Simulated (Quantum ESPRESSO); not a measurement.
# Fe2B: magnetism against volume

Aim: follow moments and order energies of Fe2B with volume.

Program: Quantum ESPRESSO 7.5. Level of theory: PBE; plane waves with GBRV 1.5 PBE potentials, no spin-orbit coupling. Results are calculated unless marked as measured.

The database entry behind the starting cell differs from later determinations by our own check (0.1 to 0.3 % short, probably kX units), so it need not match the best structure at ambient conditions.

## 1. Set-up

It takes space group I4/mcm (No. 140, tetragonal). Conventional cell: a = 5.099 Å, b = 5.099 Å, c = 4.240 Å, α = 90.00°, β = 90.00°, γ = 90.00°. Nearest to Fe lie 4 B at 2.18 Å and 3 Fe at 2.41 to 2.43 Å. Nearest to B lie 2 B at 2.12 Å and 8 Fe at 2.18 Å. Farther neighbours are not listed.

The cell comes from the Crystallography Open Database.

## 2. Volume 0.92, ferro ++++

All lengths scale alike; the factor is that of the volume. Atoms keep their fractional places. Seeded atoms are those given a starting moment.

File pw.in:

```
&CONTROL
  calculation = 'scf'
  prefix = 'pwscf'
  outdir = './tmp'
  pseudo_dir = './pseudo'
  disk_io = 'nowf'
  tprnfor = .true.
  tstress = .true.
/
&SYSTEM
  ibrav = 0
  celldm(1) = 8
  nat = 6
  ntyp = 2
  ecutwfc = 40
  ecutrho = 280
  nbnd = 52
  occupations = 'smearing'
  smearing = 'fd'
  degauss = 0.00367493
  nspin = 2
  starting_magnetization(1) = 0.175
  starting_magnetization(2) = 0
/
&ELECTRONS
  conv_thr = 1.2d-08
  electron_maxstep = 150
  mixing_beta = 0.3
/
ATOMIC_SPECIES
Fe     55.8450 fe_pbe_v1.5.uspp.F.UPF
B      10.8100 b_pbe_v1.4.uspp.F.UPF
CELL_PARAMETERS alat
  -0.5857242057459    0.5857242057459    0.4870505260567
   0.5857242057459   -0.5857242057459    0.4870505260567
   0.5857242057459    0.5857242057459   -0.4870505260567
ATOMIC_POSITIONS crystal
Fe      0.1670000000    0.6670000000    0.8340000000
Fe      0.3330000000    0.1670000000    0.5000000000
Fe      0.8330000000    0.3330000000    0.1660000000
Fe      0.6670000000    0.8330000000    0.5000000000
B       0.7500000000    0.7500000000    0.0000000000
B       0.2500000000    0.2500000000    0.0000000000
K_POINTS automatic
8 8 8 0 0 0
```

Run with:

```
> OMP_NUM_THREADS=1 mpirun -n 4 pw.x -nk 4 -in pw.in > pw.out
```

What it wrote:

```text
Program PWSCF v.7.5 starts

     Message from routine setup:
     using ibrav=0 with symmetry is DISCOURAGED, use correct ibrav instead

     K-points division:     npool     =       4
     Subspace diagonalization in iterative solution of the eigenvalue problem:

     bravais-lattice index     =            0
     lattice parameter (alat)  =       8.0000  a.u.
     unit-cell volume          =     342.2081 (a.u.)^3
     number of atoms/cell      =            6
     number of atomic types    =            2
     number of electrons       =        70.00
     number of Kohn-Sham states=           52
     kinetic-energy cutoff     =      40.0000  Ry
     charge density cutoff     =     280.0000  Ry
     scf convergence threshold =      1.2E-08
     mixing beta               =       0.3000
     number of iterations used =            8  plain     mixing
     Exchange-correlation=  SLA  PW   PBX  PBC
                           (   1   4   3   4   0   0   0)

     celldm(1)=   8.000000  celldm(2)=   0.000000  celldm(3)=   0.000000
     celldm(4)=   0.000000  celldm(5)=   0.000000  celldm(6)=   0.000000

     crystal axes: (cart. coord. in units of alat)
               a(1) = (  -0.585724   0.585724   0.487051 )
               a(2) = (   0.585724  -0.585724   0.487051 )
               a(3) = (   0.585724   0.585724  -0.487051 )

     reciprocal axes: (cart. coord. in units 2 pi/alat)
               b(1) = ( -0.000000  0.853644  1.026588 )
               b(2) = (  0.853644 -0.000000  1.026588 )
               b(3) = (  0.853644  0.853644  0.000000 )

     PseudoPot. # 1 for Fe read from file:
     fe_pbe_v1.5.uspp.F.UPF
     Pseudo is Ultrasoft + core correction, Zval = 16.0

     PseudoPot. # 2 for B  read from file:
     b_pbe_v1.4.uspp.F.UPF
     Pseudo is Ultrasoft + core correction, Zval =  3.0

     atomic species   valence    mass     pseudopotential
     Fe               16.00    55.84500     Fe( 1.00)
     B                 3.00    10.81000     B ( 1.00)

     Starting magnetic structure
     atomic species   magnetization
     Fe              0.175
     B               0.000

     16 Sym. Ops., with inversion, found ( 8 have fractional translation)

   Cartesian axes

     site n.     atom                  positions (alat units)
         1        Fe     tau(   1) = (   0.7813561   0.1956319   0.0000000  )
         2        Fe     tau(   2) = (   0.1956319   0.3900923   0.0000000  )
         3        Fe     tau(   3) = (  -0.1956319   0.3900923   0.4870505  )
         4        Fe     tau(   4) = (   0.3900923   0.1956319   0.4870505  )
         5        B      tau(   5) = (   0.0000000   0.0000000   0.7305758  )
         6        B      tau(   6) = (   0.0000000   0.0000000   0.2435253  )

     number of k points=    59  Fermi-Dirac smearing, width (Ry)=  0.0037
                       cart. coord. in units 2pi/alat
        k(    1) = (   0.0000000   0.0000000   0.0000000), wk =   0.0019531
        k(    2) = (   0.1067055   0.1067055   0.0000000), wk =   0.0078125
        k(    3) = (   0.2134110   0.2134110   0.0000000), wk =   0.0078125
        k(    4) = (   0.3201165   0.3201165   0.0000000), wk =   0.0078125
        k(    5) = (  -0.4268220  -0.4268220   0.0000000), wk =   0.0039062
        [... 54 further k-points ...]

     Dense  grid:    27129 G-vectors     FFT dimensions: (  48,  48,  45)

     Smooth grid:    11695 G-vectors     FFT dimensions: (  32,  32,  32)

     Check: negative core charge=   -0.000058
     Generating pointlists ...
     new r_m :   0.2061 (alat units)  1.6492 (a.u.) for type    1
     new r_m :   0.2009 (alat units)  1.6073 (a.u.) for type    2

     Initial potential from superposition of free atoms

     starting charge      65.9994, renormalised to      70.0000
     Starting wfcs are   60 randomized atomic wfcs

     Self-consistent Calculation

     iteration #  1     ecut=    40.00 Ry     beta= 0.30
     Davidson diagonalization with overlap
     ethr =  1.00E-02,  avg # of iterations =  2.4

     total energy              =   -1011.64826110 Ry
     estimated scf accuracy    <      10.83998515 Ry

     total magnetization       =     6.10 Bohr mag/cell
     absolute magnetization    =     6.48 Bohr mag/cell

     iteration #  2     ecut=    40.00 Ry     beta= 0.30
     Davidson diagonalization with overlap
     ethr =  1.00E-02,  avg # of iterations =  2.0

     total energy              =   -1014.02954174 Ry
     estimated scf accuracy    <       1.66163076 Ry

     total magnetization       =     7.24 Bohr mag/cell
     absolute magnetization    =     7.89 Bohr mag/cell

     [... further iterations left out ...]

     iteration # 12     ecut=    40.00 Ry     beta= 0.30
     Davidson diagonalization with overlap
     ethr =  2.04E-10,  avg # of iterations =  2.4

     total energy              =   -1014.29924543 Ry
     estimated scf accuracy    <       0.00000011 Ry

     total magnetization       =     6.80 Bohr mag/cell
     absolute magnetization    =     7.57 Bohr mag/cell

     iteration # 13     ecut=    40.00 Ry     beta= 0.30
     Davidson diagonalization with overlap
     ethr =  1.51E-10,  avg # of iterations =  2.0

     Magnetic moment per site  (integrated on atomic sphere of radius R)
     atom   1 (R=0.206)  charge= 13.6589  magn=  1.7365
     atom   2 (R=0.206)  charge= 13.6589  magn=  1.7365
     atom   3 (R=0.206)  charge= 13.6589  magn=  1.7365
     atom   4 (R=0.206)  charge= 13.6589  magn=  1.7365
     atom   5 (R=0.201)  charge=  2.0374  magn= -0.1058
     atom   6 (R=0.201)  charge=  2.0374  magn= -0.1058

     End of self-consistent calculation

     Number of k-points >= 100: set verbosity='high' to print the bands.

     the Fermi energy is    19.9039 ev

!    total energy              =   -1014.29924555 Ry
     estimated scf accuracy    <          2.5E-09 Ry
     smearing contrib. (-TS)   =      -0.00286775 Ry
     internal energy E=F+TS    =   -1014.29637780 Ry

     The total energy is F=E-TS. E is the sum of the following terms:
     one-electron contribution =    -453.88379115 Ry
     hartree contribution      =     274.15016880 Ry
     xc contribution           =    -123.22099090 Ry
     ewald contribution        =    -711.34176454 Ry

     total magnetization       =     6.80 Bohr mag/cell
     absolute magnetization    =     7.57 Bohr mag/cell

     convergence has been achieved in  13 iterations

     Forces acting on atoms (cartesian axes, Ry/au):

     atom    1 type  1   force =    -0.00693849   -0.00693849    0.00000000
     atom    2 type  1   force =    -0.00693849    0.00693849   -0.00000000
     atom    3 type  1   force =     0.00693849    0.00693849   -0.00000000
     atom    4 type  1   force =     0.00693849   -0.00693849    0.00000000
     atom    5 type  2   force =     0.00000000   -0.00000000    0.00000000
     atom    6 type  2   force =     0.00000000   -0.00000000    0.00000000

     Total force =     0.019625     Total SCF correction =     0.000211

     Computing stress (Cartesian axis) and pressure

          total   stress  (Ry/bohr**3)                   (kbar)     P=      172.93
   0.00113387  -0.00000000   0.00000000          166.80       -0.00        0.00
  -0.00000000   0.00113387   0.00000000           -0.00      166.80        0.00
  -0.00000000   0.00000000   0.00125887           -0.00        0.00      185.19

=------------------------------------------------------------------------------=
   JOB DONE.
=------------------------------------------------------------------------------=
```

The job ended after 50 s (4 MPI ranks of Arm Neoverse V1, shared host; peak memory 0.49 GiB).

Spin moment in the atom's sphere by atom:

```tsv
atom	spin moment in the atom's sphere (μB)
Fe1	1.74
Fe2	1.74
Fe3	1.74
Fe4	1.74
B5	-0.11
B6	-0.11
```

This step gave:

* smearing term TS: 0.03902 eV
* pressure: 17.29 GPa
* magnetization: 6.798 μB
* absolute magnetization: 7.568 μB
* final state: ferromagnetic

## 3. Volume 0.92, antiferro ++--

File pw.in:

```
&CONTROL
  calculation = 'scf'
  prefix = 'pwscf'
  outdir = './tmp'
  pseudo_dir = './pseudo'
  disk_io = 'nowf'
  tprnfor = .true.
  tstress = .true.
/
&SYSTEM
  ibrav = 0
  celldm(1) = 8
  nat = 6
  ntyp = 3
  ecutwfc = 40
  ecutrho = 280
  nbnd = 46
  occupations = 'smearing'
  smearing = 'fd'
  degauss = 0.00367493
  nspin = 2
  starting_magnetization(1) = 0.175
  starting_magnetization(2) = -0.175
  starting_magnetization(3) = 0
/
&ELECTRONS
  conv_thr = 1.2d-08
  electron_maxstep = 150
  mixing_beta = 0.3
/
ATOMIC_SPECIES
Fe1    55.8450 fe_pbe_v1.5.uspp.F.UPF
Fe2    55.8450 fe_pbe_v1.5.uspp.F.UPF
B      10.8100 b_pbe_v1.4.uspp.F.UPF
CELL_PARAMETERS alat
  -0.5857242057459    0.5857242057459    0.4870505260567
   0.5857242057459   -0.5857242057459    0.4870505260567
   0.5857242057459    0.5857242057459   -0.4870505260567
ATOMIC_POSITIONS crystal
Fe1     0.1670000000    0.6670000000    0.8340000000
Fe1     0.3330000000    0.1670000000    0.5000000000
Fe2     0.8330000000    0.3330000000    0.1660000000
Fe2     0.6670000000    0.8330000000    0.5000000000
B       0.7500000000    0.7500000000    0.0000000000
B       0.2500000000    0.2500000000    0.0000000000
K_POINTS automatic
8 8 8 0 0 0
```

What it wrote:

```text
     [... lines left out ...]
Program PWSCF v.7.5 starts
     [... lines left out ...]
     number of atoms/cell      =            6
     [... lines left out ...]
     number of electrons       =        70.00
     number of Kohn-Sham states=           46
     kinetic-energy cutoff     =      40.0000  Ry
     charge density cutoff     =     280.0000  Ry
     scf convergence threshold =      1.2E-08
     [... lines left out ...]
      4 Sym. Ops. (no inversion) found ( 2 have fractional translation)
     [... lines left out ...]
     number of k points=    95  Fermi-Dirac smearing, width (Ry)=  0.0037
     [... lines left out ...]
     iteration # 34     ecut=    40.00 Ry     beta= 0.30
     [... lines left out ...]
     Magnetic moment per site  (integrated on atomic sphere of radius R)
     atom   1 (R=0.206)  charge= 13.6607  magn= -0.0036
     atom   2 (R=0.206)  charge= 13.6607  magn= -0.0036
     atom   3 (R=0.206)  charge= 13.6606  magn=  0.0028
     atom   4 (R=0.206)  charge= 13.6606  magn=  0.0028
     atom   5 (R=0.201)  charge=  2.0234  magn=  0.0000
     atom   6 (R=0.201)  charge=  2.0234  magn=  0.0000
     [... lines left out ...]
     the Fermi energy is    19.8327 ev
!    total energy              =   -1014.25240683 Ry
     estimated scf accuracy    <       0.00000001 Ry
     smearing contrib. (-TS)   =      -0.00700260 Ry
     [... lines left out ...]
     total magnetization       =    -0.00 Bohr mag/cell
     absolute magnetization    =     0.01 Bohr mag/cell
     convergence has been achieved in  34 iterations
     [... lines left out ...]
     Total force =     0.036165     Total SCF correction =     0.000172
     [... lines left out ...]
          total   stress  (Ry/bohr**3)                   (kbar)     P=       41.85
     [... lines left out ...]
```

The job ended after 3 min (4 MPI ranks; peak memory 0.56 GiB).

Spin moment in the atom's sphere by atom:

```tsv
atom	spin moment in the atom's sphere (μB)
Fe1	-0.0036
Fe2	-0.0036
Fe3	0.0028
Fe4	0.0028
B5	0.0000
B6	0.0000
```

Read from the output:

| Quantity | Value |
| --- | --- |
| smearing term TS | 0.09528 eV |
| pressure | 4.186 GPa |
| magnetization | 0 μB |
| absolute magnetization | 0.014 μB |
| final state | non-magnetic |

## 4. Volume 0.92, no spin polarisation

File pw.in:

```
&CONTROL
  calculation = 'scf'
  prefix = 'pwscf'
  outdir = './tmp'
  pseudo_dir = './pseudo'
  disk_io = 'nowf'
  tprnfor = .true.
  tstress = .true.
/
&SYSTEM
  ibrav = 0
  celldm(1) = 8
  nat = 6
  ntyp = 2
  ecutwfc = 40
  ecutrho = 280
  nbnd = 46
  occupations = 'smearing'
  smearing = 'fd'
  degauss = 0.00367493
/
&ELECTRONS
  conv_thr = 1.2d-08
  electron_maxstep = 150
  mixing_beta = 0.3
/
ATOMIC_SPECIES
Fe     55.8450 fe_pbe_v1.5.uspp.F.UPF
B      10.8100 b_pbe_v1.4.uspp.F.UPF
CELL_PARAMETERS alat
  -0.5857242057459    0.5857242057459    0.4870505260567
   0.5857242057459   -0.5857242057459    0.4870505260567
   0.5857242057459    0.5857242057459   -0.4870505260567
ATOMIC_POSITIONS crystal
Fe      0.1670000000    0.6670000000    0.8340000000
Fe      0.3330000000    0.1670000000    0.5000000000
Fe      0.8330000000    0.3330000000    0.1660000000
Fe      0.6670000000    0.8330000000    0.5000000000
B       0.7500000000    0.7500000000    0.0000000000
B       0.2500000000    0.2500000000    0.0000000000
K_POINTS automatic
8 8 8 0 0 0
```

What it wrote:

```text
     [... lines left out ...]
Program PWSCF v.7.5 starts
     [... lines left out ...]
     number of atoms/cell      =            6
     [... lines left out ...]
     number of electrons       =        70.00
     number of Kohn-Sham states=           46
     kinetic-energy cutoff     =      40.0000  Ry
     charge density cutoff     =     280.0000  Ry
     scf convergence threshold =      1.2E-08
     [... lines left out ...]
     16 Sym. Ops., with inversion, found ( 8 have fractional translation)
     [... lines left out ...]
     number of k points=    59  Fermi-Dirac smearing, width (Ry)=  0.0037
     [... lines left out ...]
     iteration # 11     ecut=    40.00 Ry     beta= 0.30
     [... lines left out ...]
     the Fermi energy is    19.8326 ev
!    total energy              =   -1014.25241403 Ry
     estimated scf accuracy    <          1.4E-09 Ry
     smearing contrib. (-TS)   =      -0.00700258 Ry
     [... lines left out ...]
     convergence has been achieved in  11 iterations
     [... lines left out ...]
     Total force =     0.036046     Total SCF correction =     0.000134
     [... lines left out ...]
          total   stress  (Ry/bohr**3)                   (kbar)     P=       42.60
     [... lines left out ...]
```

Wall time 20 s (4 MPI ranks); peak memory 0.37 GiB.

Numbers from this step:

* smearing term TS: 0.09527 eV
* pressure: 4.260 GPa
* final state: non-magnetic (no spin polarisation)

(Part 1 of 2 ends here.)

[Logs and program files are shortened in this print: banners, set-up blocks, solver, clock and traceback lines can be left out without a mark of their own.]

[Logs are printed without paths, hosts, clocks, repeated set-up lines and the standing remarks that a program may print on its own settings, such as how far it seeks lower states.]

[Hosts, paths, dates, database ids (printed as entryN), source tags and the programs' standing remarks are cut or masked in the printed files.]

[Where a cell is said to come from a database of computed structures, the database is the Materials Project.]
